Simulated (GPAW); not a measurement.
## How CaF2 (Fluorite) absorbs and reflects light

Wanted: where CaF2 (Fluorite) starts to absorb, how strongly, and its refractive index.

Program: GPAW 26.7.0. Level of theory: DFT, PBE, plane-wave PAW (GPAW data sets), scalar-relativistic, RPA, optical limit. Results are calculated unless marked as measured.

Report form: the programs' logs are mostly left out.

### Step 1. Starting point

The structure is cubic, space group Fm-3m (No. 225). Conventional cell: a = 5.462 Å, b = 5.462 Å, c = 5.462 Å, α = 90.00°, β = 90.00°, γ = 90.00°. Nearest to Ca lie 8 F at 2.37 Å. Nearest to F lie 4 Ca at 2.37 Å. Farther neighbours and most contacts between anions are not listed.

Coordinates:

```cif
data_structure
_symmetry_space_group_name_H-M 'Fm-3m'
_symmetry_Int_Tables_number 225
_cell_length_a 5.4620
_cell_length_b 5.4620
_cell_length_c 5.4620
_cell_angle_alpha 90.000
_cell_angle_beta 90.000
_cell_angle_gamma 90.000
_cell_volume 162.95
loop_
_atom_site_label
_atom_site_type_symbol
_atom_site_symmetry_multiplicity
_atom_site_Wyckoff_symbol
_atom_site_fract_x
_atom_site_fract_y
_atom_site_fract_z
_atom_site_occupancy
Ca1 Ca 4 a 0.00000 0.00000 0.00000 1
F1 F 8 c 0.25000 0.25000 0.75000 1
```

### Step 2. Ground state

First the ground state: is it a metal or has it a gap?

This step: DFT, PBE, plane-wave PAW (GPAW data sets), scalar-relativistic, ground state (GPAW 26.7.0).

Input file gs.py:

```python
from ase import Atoms
from ase.dft.bandgap import bandgap
from gpaw import GPAW, PW, FermiDirac

atoms = Atoms(['Ca', 'F', 'F'],
              cell=[[0.000000000000, 2.731000000000, 2.731000000000],
                    [2.731000000000, 0.000000000000, 2.731000000000],
                    [2.731000000000, 2.731000000000, 0.000000000000]],
              scaled_positions=[[0.000000000000, 0.000000000000, 0.000000000000],
                                [0.750000000000, 0.750000000000, 0.750000000000],
                                [0.250000000000, 0.250000000000, 0.250000000000]],
              pbc=[True, True, True])
atoms.calc = GPAW(mode=PW(500), xc='PBE', kpts={'size': (7, 7, 7), 'gamma': True},
                  occupations=FermiDirac(0.05), maxiter=150, txt='gs.txt')
print('energy (eV)', atoms.get_potential_energy())
print('Fermi level (eV)', atoms.calc.get_fermi_level())
print('valence electrons', atoms.calc.get_number_of_electrons())
print('gap (eV)', bandgap(atoms.calc, output=None)[0])
print('direct gap (eV)', bandgap(atoms.calc, direct=True, output=None)[0])
atoms.calc.write('gs.gpw')
```

Started as:

```sh
OMP_NUM_THREADS=1 python gs.py
```

It took 4.8 s on 1 thread of AMD EPYC 9R14 (Zen 4), shared host; peak memory 0.14 GiB.

Numbers from this step:

```
energy                 : -17.12 eV
Fermi energy           : 3.250 eV
gap on the k-mesh      : 7.309 eV
direct gap on the mesh : 7.526 eV
electrons              : 24
```

There is a gap, 7.31 eV on this mesh (points off the mesh can give less), so no carriers' term is needed.

### Step 3. Bands for the response

At the fixed density, many empty bands are solved on the mesh of the response, since the spectrum sums over them.

This step: DFT, PBE, plane-wave PAW (GPAW data sets), scalar-relativistic, bands at fixed density (GPAW 26.7.0).

Input file nscf.py:

```python
from ase.dft.bandgap import bandgap
from gpaw import GPAW, FermiDirac

calc = GPAW('gs.gpw').fixed_density(kpts={'size': (9, 9, 9), 'gamma': True}, nbands=39, convergence={'bands': 33},
                                    occupations=FermiDirac(0.001), txt='nscf.txt')
print('gap (eV)', bandgap(calc, output=None)[0])
print('direct gap (eV)', bandgap(calc, direct=True, output=None)[0])
print('top band over the Fermi level (eV)', min(calc.get_eigenvalues(kpt=k)[32] for k in range(len(calc.get_ibz_k_points()))) - calc.get_fermi_level())
calc.write('full.gpw', mode='all')
```

Started as:

```sh
OMP_NUM_THREADS=1 python nscf.py
```

The job ended after 13 s (1 thread; peak memory 0.18 GiB).

This step gave:

- gap on the k-mesh: 7.297 eV

### Step 4. Dielectric function, RPA

Local fields let the induced charge screen the field inside the cell, which as a rule lowers ε, most along directions where the density is uneven.

This step: DFT, PBE, plane-wave PAW (GPAW data sets), scalar-relativistic, RPA, optical limit (GPAW 26.7.0).

Input file df.py:

```python
from gpaw.response.df import DielectricFunction

df = DielectricFunction('full.gpw', frequencies={'type': 'nonlinear', 'domega0': 0.03, 'omega2': 8},
                        ecut=50,
                        eta=0.15,
                        nbands=33,
                        txt='df.txt')
for direction in ['x', 'z']:
    df.get_dielectric_function(xc='RPA', direction=direction, filename=f'df_{direction}.csv')
```

Started as:

```sh
OMP_NUM_THREADS=1 python df.py
```

The job ended after 3.8 s (1 thread; peak memory 0.22 GiB).

Read-outs, printed or worked out from the files:

```
electronic dielectric constant ε∞, mean over x, y and z (by symmetry where fewer were run) : 2.176
```

Sum at mesh points, not converged in k; values under the direct gap are tails of Lorentzian lines. Table of Im ε, E ∥ x or z by photon energy; read off at these points:

photon energy (eV), Im ε, E ∥ x or z and a bar:
```
     0.00       0.00 
     0.50       0.00 
     1.00       0.00 
     1.50       0.00 
     2.00       0.00 
     2.50       0.01 
     3.00       0.01 
     3.50       0.01 
     4.00       0.01 
     4.50       0.01 
     5.00       0.02 
     5.50       0.02 
     6.00       0.03 
     6.50       0.04 
     7.00       0.06 
     7.50       0.15 #
     8.00       0.47 ###
     8.50       0.64 ####
     9.00       0.73 #####
     9.50       1.84 #############
    10.00       3.76 ##########################
    10.50       4.26 #############################
    10.66       4.35 ##############################
    11.00       3.33 #######################
    11.50       2.51 #################
    12.00       2.05 ##############
    12.50       1.48 ##########
    13.00       0.74 #####
    13.50       0.49 ###
```

The reflectivity at normal incidence, E ∥ x or z has structure finer than the step of the table below, so its rows give means over 0.5 eV, whole bins alone (the curve runs from 0 to 14.0 eV). Peaks (eV: height): 10.81: 24.1, 12.50: 26.2.

Sum at mesh points, not converged in k. Reflectivity at normal incidence, E ∥ x or z against photon energy; means over each step:

```csv
photon energy (eV),"reflectivity at normal incidence, E ∥ x or z (%)"
0.5,3.69
1.0,3.72
1.5,3.76
2.0,3.81
2.5,3.89
3.0,3.99
3.5,4.11
4.0,4.26
4.5,4.45
5.0,4.68
5.5,4.97
6.0,5.35
6.5,5.85
7.0,6.56
7.5,7.67
8.0,8.50
8.5,9.69
9.0,11.1
9.5,15.4
10.0,19.6
10.5,21.6
11.0,22.6
11.5,19.6
12.0,18.4
12.5,24.4
13.0,15.7
13.5,5.83
```

The loss function −Im 1/ε at q → 0, E ∥ x or z has structure finer than the step of the table below, so its rows give means over 0.5 eV, whole bins alone (the curve runs from 0 to 14.0 eV). Peaks (eV: height): 13.17: 1.59.

Sum at mesh points, not converged in k; values under the direct gap are tails of Lorentzian lines. Table of loss function −Im 1/ε at q → 0, E ∥ x or z by energy loss; means over each step:

```csv
energy loss (eV),"loss function −Im 1/ε at q → 0, E ∥ x or z"
0.5,2.3e-4
1.0,4.6e-4
1.5,7.0e-4
2.0,9.6e-4
2.5,0.00123
3.0,0.00152
3.5,0.00185
4.0,0.00222
4.5,0.00264
5.0,0.00315
5.5,0.00377
6.0,0.00458
6.5,0.00574
7.0,0.00791
7.5,0.0162
8.0,0.0386
8.5,0.0490
9.0,0.0511
9.5,0.0743
10.0,0.129
10.5,0.189
11.0,0.293
11.5,0.397
12.0,0.472
12.5,0.678
13.0,1.35
13.5,1.14
```

Sum at mesh points, not converged in k; values under the direct gap are tails of Lorentzian lines. Table of Im ε, E ∥ x or z by photon energy; read off at these points:

```csv
photon energy (eV),without local fields,with local fields
0.00,0,0
0.50,0.00116,0.00109
1.00,0.00235,0.00221
1.50,0.00361,0.00338
2.00,0.00496,0.00466
2.50,0.00646,0.00607
3.00,0.00817,0.00767
3.50,0.0102,0.00955
4.00,0.0126,0.0118
4.50,0.0155,0.0146
5.00,0.0193,0.0182
5.50,0.0244,0.0231
6.00,0.0318,0.0300
6.50,0.0433,0.0410
7.00,0.0658,0.0627
7.50,0.160,0.155
8.00,0.482,0.474
8.50,0.664,0.643
9.00,0.773,0.731
9.50,2.08,1.84
10.00,4.12,3.76
10.10,4.51,4.22
10.50,4.36,4.26
10.66,4.39,4.35
11.00,3.31,3.33
11.50,2.58,2.51
12.00,2.14,2.05
12.50,1.45,1.48
13.00,0.739,0.744
13.50,0.485,0.488
```

At chosen wavelengths:

```csv
wavelength (nm),n,k,R (%),1/α
1550,1.48,0.001,3.7,208 µm
532,1.49,0.002,3.9,23 µm
450,1.49,0.002,3.9,16 µm
365,1.51,0.003,4.1,9.6 µm
308,1.52,0.004,4.3,6.2 µm
248,1.55,0.006,4.7,3.4 µm
193,1.63,0.012,5.8,1.3 µm
```

Below the direct gap, k and the depth come from the tails of the Lorentzian lines, not from transitions.

### Step 5. Results

| Item | Value |
| --- | --- |
| electronic dielectric constant ε∞, mean over x, y and z (by symmetry where fewer were run) (RPA) | 2.18 |

In words: At this level (PBE, RPA) CaF2 has ε∞ = 2.18 and n = 1.48 at 1550 nm. On the mesh the gap is 7.30 eV and the least direct gap 7.53 eV, so on this mesh the band edges lie at different points. Local fields change the static value along x from 2.28 to 2.18 (-5 %). Excitons and phonon-assisted transitions are missing; PBE gaps are as a rule too small, which pulls the onset down and ε∞ up. In this version of GPAW the matrix elements of the optical limit are incomplete, which can lower ε − 1 by up to a tenth where first-row anions or d states rule, and shift it by more in d metals. The sum runs over mesh points 0.22 Å⁻¹ apart with no interpolation, so peaks are partly noise of the mesh and static values carry its error.

[Machine, clock and banner lines and Python warnings are left out of the logs.]

[Logs are printed without paths, hosts, clocks, repeated set-up lines and the standing remarks that a program may print on its own settings, such as how far it seeks lower states.]

[Hosts, paths, dates, database ids (printed as entryN), source tags and the programs' standing remarks are cut or masked in the printed files.]
